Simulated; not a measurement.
**How little is enough? Convergence of the optics of Li2O**

Aim: the cheapest settings that give the static response of Li2O within 1 % of the best run.

Program: an electronic-structure code. Level of theory: DFT, PBE, plane-wave PAW, default files, scalar-relativistic, independent-particle optical response without local fields. Results are calculated unless marked as measured.

## 1. Starting point

Symmetry: Fm-3m, No. 225, cubic system. Conventional cell: a = 4.610 Å, b = 4.610 Å, c = 4.610 Å, α = 90.00°, β = 90.00°, γ = 90.00°. Nearest to O lie 8 Li at 2.00 Å. Nearest to Li lie 4 O at 2.00 Å. Farther neighbours and most contacts between anions are not listed.

## 2. Ground state and bands

The self-consistent density comes first; it also tells whether there is a gap, which decides the occupations and the need for a Drude term.

The input, input.yaml:

```yaml
crystal:
  lattice:
    - [0.0, 2.305, 2.305]
    - [2.305, 0.0, 2.305]
    - [2.305, 2.305, 0.0]
  atoms:
    - { symbol: O, position: [0.0, 0.0, 0.0] }
    - { symbol: Li, position: [0.75, 0.75, 0.75] }
    - { symbol: Li, position: [0.25, 0.25, 0.25] }
kpoints:
  mp_grid: { grid: [8, 8, 8] }
  band_path:
    path:
      - [[0.0, 0.0, 0.0], [0.5, 0.0, 0.5], [0.5, 0.25, 0.75], [0.375, 0.375, 0.75], [0.0, 0.0, 0.0], [0.5, 0.5, 0.5], [0.625, 0.25, 0.625], [0.5, 0.25, 0.75], [0.5, 0.5, 0.5], [0.375, 0.375, 0.75]]
      - [[0.625, 0.25, 0.625], [0.5, 0.0, 0.5]]
    npoints: 5
scf:
  occupations: { method: fermi_dirac, width: 0.05 }
  n_extra_bands: 7
hamiltonian:
  xc: pbe
  pseudopotentials: { kind: paw }
output:
  forces: true
  stress: true
  populations: true
  write_bands: true
```

On the command line:

```
> dft run input.yaml --threads 4 --pin off --max-ram 8192MiB --backend cpu --events-out ev --progress --plain --runs-dir out
```

Log:

```text
[...]
Crystal: 3 atoms, lattice volume = 24.493 Å³
Basis set: ecut = 420 eV, 531 PW (Γ), exchange–correlation on 48×48×48 points (8 copies of the dense FFT grid, shifted against one another)
Bands: 13, of which v1, the nominal top of the filled ones, is band 6 counted from 1 (5 counted from 0)
[...]
Space group: Fm-3m (ITA 225), of the structure as read, at distance tolerance 2.9e-5 Å
k-points: 29 of 512
[...]
preconditioner: auto → none  [insulator: Δε(μ)=5.000 eV  Ē_g=19.404 eV  σ=0.050 eV  W_gap=1.00  n_scr=8 (ndim 8)  ℏωp=21.2 eV  f_vac=0.000  D(μ)=0.00/eV (n_scr^D=0)  ε∞_Penn≈2.2]
[...]
SCF 1 converged in 6 iterations: F = -979.862097 eV  dr2 = 1.45e-10
[...]
SCF converged after 6 iterations
Free energy (F): -979.862097 eV
[...]
Fermi energy:    5.504143 eV
[...]
```

Elapsed: 0.39 s, on 4 threads of Arm Neoverse V2, shared host; peak memory 0.33 GiB.

There is a gap, 5.00 eV on the path, so no carriers' term is needed. The cell is left with a pressure of 0.8 GPa, as it stands unrelaxed at this level.

## 3. Spectrum

With the density converged, the vertical transitions are summed over the zone.

input.yaml, the sections that differ from step 2:

```yaml
kpoints:
  mp_grid: { grid: [8, 8, 8] }
scf:
  occupations: { method: fixed }
output:
  optics:
    e_range: [0, 15]
    de: 0.05
    sigma: 0.15
    nscf_kmesh: { grid: [12, 12, 12] }
    bands: { spectra_wanted_up_to: 15 }
# crystal, hamiltonian: as in step 2
```

Log:

```text
[...]
Crystal: 3 atoms, lattice volume = 24.493 Å³
Basis set: ecut = 420 eV, 531 PW (Γ)
Bands: 10, of which v1, the nominal top of the filled ones, is band 6 counted from 1 (5 counted from 0)
[...]
k-points: 29 of 512
[...]
SCF 1 converged in 9 iterations: F = -979.862108 eV  dr2 = 5.52e-13
[...]
SCF converged after 9 iterations
Free energy (F): -979.862108 eV
[...]
Fermi energy:    2.972782 eV
[...]
(head of the table of spectra)
# eps_inf(xx yy zz) = 2.985514 2.985514 2.985514
# eps_inf_bands = all
# eps_inf_summed_bands(xx yy zz) = 2.913303 2.913303 2.913303
# eps_inf_completed(xx yy zz) = 2.985514 2.985514 2.985514
# k_sum = mesh_cells
# eps2_relative_error = 0.0026
# eps_inf_relative_error = 0.0040
# f_sum_n_eff(xx yy zz) = 6.307807 6.307807 6.307807 of n_electrons = 12.000000
# f_sum_n_eff_momentum_only(xx yy zz) = 5.437581 5.437581 5.437581
# n_bands = 16
# n_bands_set_by = photon_energy
# valid_up_to_ev = 25.410831
# evaluated_top_ev = 72.450000
# all_electron_strengths = true
# band_completion = completed
# lanczos_steps = 8
# wanted_up_to_ev = 15.000000
# change_inside_cells = 0.0014 (estimated)
```

Wall time 2.2 s (4 threads); peak memory 0.53 GiB.

The Im ε, any direction by photon energy; read off at these points:

```tsv
photon energy (eV)	Im ε, any direction
5.00	2.8e-4
5.50	0.479
6.00	0.932
6.50	2.30
7.00	5.17
7.50	4.29
8.00	3.84
8.50	4.27
9.00	2.46
9.50	0.341
10.00	0.108
10.50	0.481
11.00	2.77
11.50	2.54
12.00	2.67
12.50	2.78
12.80	4.52
13.00	4.30
13.50	3.34
14.00	2.66
14.50	1.83
15.00	1.39
```

The most distinct maxima of the Im ε, any direction lie at 7.00 and 12.80 eV, the highest at 7 eV. 

## 4. K-mesh of the sum at mesh points

A plain sum over mesh points converges slowly, because sharp features of the joint density of states are sampled at few places.

Changes to input.yaml since step 3:

```diff
@@ -21,3 +21,4 @@
     sigma: 0.15
-    nscf_kmesh: { grid: [12, 12, 12] }
+    nscf_kmesh: { grid: [5, 5, 5] }
+    kdotp_interpolation: "off"
     bands: { spectra_wanted_up_to: 15 }
```

The other runs of the series differ from it in this setting alone.

```tsv
k-mesh of the sum at mesh points	electronic dielectric constant ε∞, mean over x, y and z (by symmetry where fewer were run)	against the last (%)	curve against the last (%)	time	memory (GiB)
5×5×5	2.996	+0.34	54.2	0.97 s	0.32
7×7×7	2.986	+0.02	25.9	1 s	0.32
9×9×9	2.985	+0.00	12.3	1.2 s	0.33
12×12×12	2.985	+0.00	9.8	1.5 s	0.34
16×16×16	2.985	+0.00	5.3	2.2 s	0.38
22×22×22	2.985	+0.00	0.0	4.3 s	0.46
```

The curve's departure is the area between Im ε of a run and of the last, over the area under the last, as far as both reach. Times are for 4 threads of Arm Neoverse V2, shared host.

The Im ε has structure finer than the step of the table below, so its rows give means over 0.5 eV, whole bins alone (the curve runs from 0 to 15 eV). Peaks (eV: height): 5×5×5 6.60: 8.83, 7.65: 8.77, 8.80: 4.59, 11.25: 4.61, 12.60: 8.52, 13.55: 5.81, 14.45: 5.07; 12×12×12 6.90: 5.56, 7.40: 5.68, 8.30: 4.33, 11.05: 3.11, 13.20: 4.61, 14.00: 3.31; 22×22×22 6.95: 5.34, 12.80: 4.53.

The runs together. The Im ε by photon energy; means over each step:

```tsv
photon energy (eV)	5×5×5	12×12×12	22×22×22
4.5	0	0	0
5.0	0.174	0.0134	0.00953
5.5	0.444	0.463	0.447
6.0	0.0650	0.961	0.947
6.5	5.60	2.30	2.37
7.0	1.50	4.63	4.84
7.5	5.73	4.52	4.30
8.0	3.34	3.89	3.89
8.5	3.73	3.99	4.03
9.0	3.18	2.44	2.42
9.5	0.353	0.507	0.464
10.0	0	0.0950	0.114
10.5	0.0783	0.641	0.607
11.0	3.23	2.55	2.54
11.5	1.64	2.52	2.54
12.0	2.39	2.50	2.53
12.5	5.54	3.14	3.08
13.0	1.93	4.28	4.26
13.5	4.13	3.19	3.38
14.0	1.44	2.84	2.61
14.5	3.44	1.71	1.87
```

Even the cheapest run, 5×5×5, lies within 1 % of the last. The curve still moves by 5 % between the last two runs.

## 5. K-mesh with k·p interpolation

Interpolation inside the mesh's cells should converge on much coarser meshes.

Changes to input.yaml since step 4:

```diff
@@ -21,4 +21,3 @@
     sigma: 0.15
-    nscf_kmesh: { grid: [5, 5, 5] }
-    kdotp_interpolation: "off"
+    nscf_kmesh: { grid: [6, 6, 6] }
     bands: { spectra_wanted_up_to: 15 }
```

The other runs of the series differ from it in this setting alone.

```tsv
k-mesh with k·p interpolation	electronic dielectric constant ε∞, mean over x, y and z (by symmetry where fewer were run)	against the last (%)	main peak (eV)	curve against the last (%)	time	memory (GiB)
6×6×6	2.987	+0.04	6.98	0.1	1.4 s	0.46
10×10×10	2.985	-0.01	6.98	0.1	2.4 s	0.52
12×12×12	2.986	+0.01	6.98	0.0	2.2 s	0.53
18×18×18	2.985	+0.00	6.98	0.0	4.5 s	0.65
```

Times are for 4 threads of Arm Neoverse V2, shared host.

The runs together. Im ε against photon energy; read off at these points:

```tsv
photon energy (eV)	6×6×6	12×12×12	18×18×18
5.00	2.8e-4	2.8e-4	2.9e-4
5.50	0.478	0.479	0.478
6.00	0.932	0.932	0.932
6.50	2.29	2.30	2.30
7.00	5.17	5.17	5.17
7.50	4.29	4.29	4.29
8.00	3.84	3.84	3.84
8.50	4.27	4.27	4.27
9.00	2.46	2.46	2.46
9.50	0.341	0.341	0.340
10.00	0.108	0.108	0.107
10.50	0.481	0.481	0.482
11.00	2.77	2.77	2.77
11.50	2.54	2.54	2.54
12.00	2.68	2.67	2.66
12.50	2.79	2.78	2.78
12.80	4.52	4.52	4.52
13.00	4.29	4.30	4.30
13.50	3.34	3.34	3.34
14.00	2.66	2.66	2.66
14.50	1.84	1.83	1.83
15.00	1.38	1.39	1.38
```

Even the cheapest run, 6×6×6, lies within 1 % of the last. The whole curve is within 5 % from 6×6×6 on.

## 6. Number of bands

Each empty band adds transitions at higher energy and a little to the static response.

Changes to input.yaml since step 5:

```diff
@@ -21,3 +21,3 @@
     sigma: 0.15
-    nscf_kmesh: { grid: [6, 6, 6] }
-    bands: { spectra_wanted_up_to: 15 }
+    nscf_kmesh: { grid: [12, 12, 12] }
+    bands: { spectra_wanted_up_to: 6 }
```

The other runs of the series differ from it in this setting alone.

```tsv
number of bands	ε∞ from the summed bands alone	against the last (%)	main peak (eV)	time	memory (GiB)
10 bands	2.649	-10.87	6.98	2.2 s	0.49
13 bands	2.84	-4.46	6.98	2.3 s	0.53
16 bands	2.913	-1.98	6.98	2.2 s	0.53
23 bands	2.951	-0.72	6.98	2.5 s	0.58
35 bands	2.972	+0.00	6.98	2.6 s	0.63
```

Times are for 4 threads of Arm Neoverse V2, shared host.

The runs together. The Im ε by photon energy; read off at these points:

```tsv
photon energy (eV)	10 bands	16 bands = 35 bands
5.00	2.9e-4	2.8e-4
5.25	0.0766	0.0757
5.50	0.479	0.479
5.75	0.748	0.748
6.00	0.932	0.932
6.25	1.15	1.15
6.50	2.30	2.30
6.75	4.04	4.04
7.00	5.17	5.17
7.25	4.65	4.65
7.50	4.29	4.29
```

From 23 bands on, the result stays within 1 % of the last run, at 94 % of its time. With the program's estimate for the higher bands added, the runs give 2.985 to 2.987, so the estimate removes most of this error.

## 7. Basis size

The basis has to describe filled and empty states alike.

Changes to input.yaml since step 6:

```diff
@@ -16,2 +16,4 @@
   pseudopotentials: { kind: paw }
+basis:
+  ecutwfc: 230.0
 output:
@@ -22,2 +24,2 @@
     nscf_kmesh: { grid: [12, 12, 12] }
-    bands: { spectra_wanted_up_to: 6 }
+    bands: { spectra_wanted_up_to: 15 }
```

The other runs of the series differ from it in this setting alone.

```tsv
basis size	electronic dielectric constant ε∞, mean over x, y and z (by symmetry where fewer were run)	against the last (%)	main peak (eV)	curve against the last (%)	time	memory (GiB)
230 eV	3.029	+1.44	6.90	9.9	1.6 s	0.53
290 eV	2.976	-0.34	6.98	1.7	1.8 s	0.52
360 eV	2.986	-0.00	6.97	0.3	2 s	0.53
420 eV	2.986	-0.01	6.98	0.1	2.2 s	0.53
520 eV	2.986	-0.00	6.98	0.0	2.5 s	0.55
670 eV	2.986	+0.00	6.98	0.0	3.3 s	0.56
```

Times are for 4 threads of Arm Neoverse V2, shared host.

From 290 eV on, the result stays within 1 % of the last run, at 54 % of its time. The whole curve is within 5 % from 290 eV on.

## 8. K-mesh of the static perturbation run

This series holds local fields and the functional's kernel, unlike the sums above. Perturbation theory needs no empty bands, but the field response converges with the mesh more slowly than the energy.

input.yaml, the sections that differ from step 7:

```yaml
kpoints:
  mp_grid: { grid: [5, 5, 5] }
dielectric:
  field_mesh: kpoints
# crystal, scf, hamiltonian: as in step 7
# basis: removed
# output: removed
```

The other runs of the series differ from it in this setting alone.

```tsv
k-mesh of the static perturbation run	electronic dielectric constant ε∞, mean over x, y and z (by symmetry where fewer were run)	against the last (%)	time	memory (GiB)
5×5×5	2.906	-0.23	0.7 s	0.34
6×6×6	2.911	-0.07	0.99 s	0.34
8×8×8	2.913	-0.01	1.3 s	0.36
11×11×11	2.913	+0.00	2 s	0.42
```

Times are for 4 threads of Arm Neoverse V2, shared host.

Even the cheapest run, 5×5×5, lies within 1 % of the last.

## 9. Summary of results

```json
{
 "k-mesh of the sum at mesh points": "5×5×5 (2.996, 0.97 s)",
 "k-mesh with k·p interpolation": "6×6×6 (2.987, 1.4 s)",
 "number of bands": "23 bands (2.951, 2.5 s)",
 "basis size": "290 eV (2.976, 1.8 s)",
 "k-mesh of the static perturbation run": "5×5×5 (2.906, 0.7 s)"
}
```

What this shows: Settings that hold the static response within 1 %: number of bands (summed bands alone): 23 bands; basis size: 290 eV; k-mesh of the sum at mesh points: 5×5×5; k-mesh of the static perturbation run: 5×5×5; k-mesh with k·p interpolation: 6×6×6. The static response is most sensitive to the number of bands (summed bands alone), where the cheapest run is off by 10.9 %. For the whole curve within 5 %: k-mesh with k·p interpolation: 6×6×6; basis size: 290 eV. Converging each setting alone doesn't prove that they hold together. Convergence concerns the numerics only. In the base spectrum excitons and phonon-assisted transitions are missing, and so are local fields; PBE gaps are as a rule too small, which pulls the onset down and ε∞ up. In the base run ε includes the program's bounded estimate of what the bands above those summed add.

[Logs are printed without paths, hosts, clocks, repeated set-up lines and the standing remarks that a program may print on its own settings, such as how far it seeks lower states.]

[Hosts, paths, dates, database ids (printed as entryN), source tags and the programs' standing remarks are cut or masked in the printed files.]
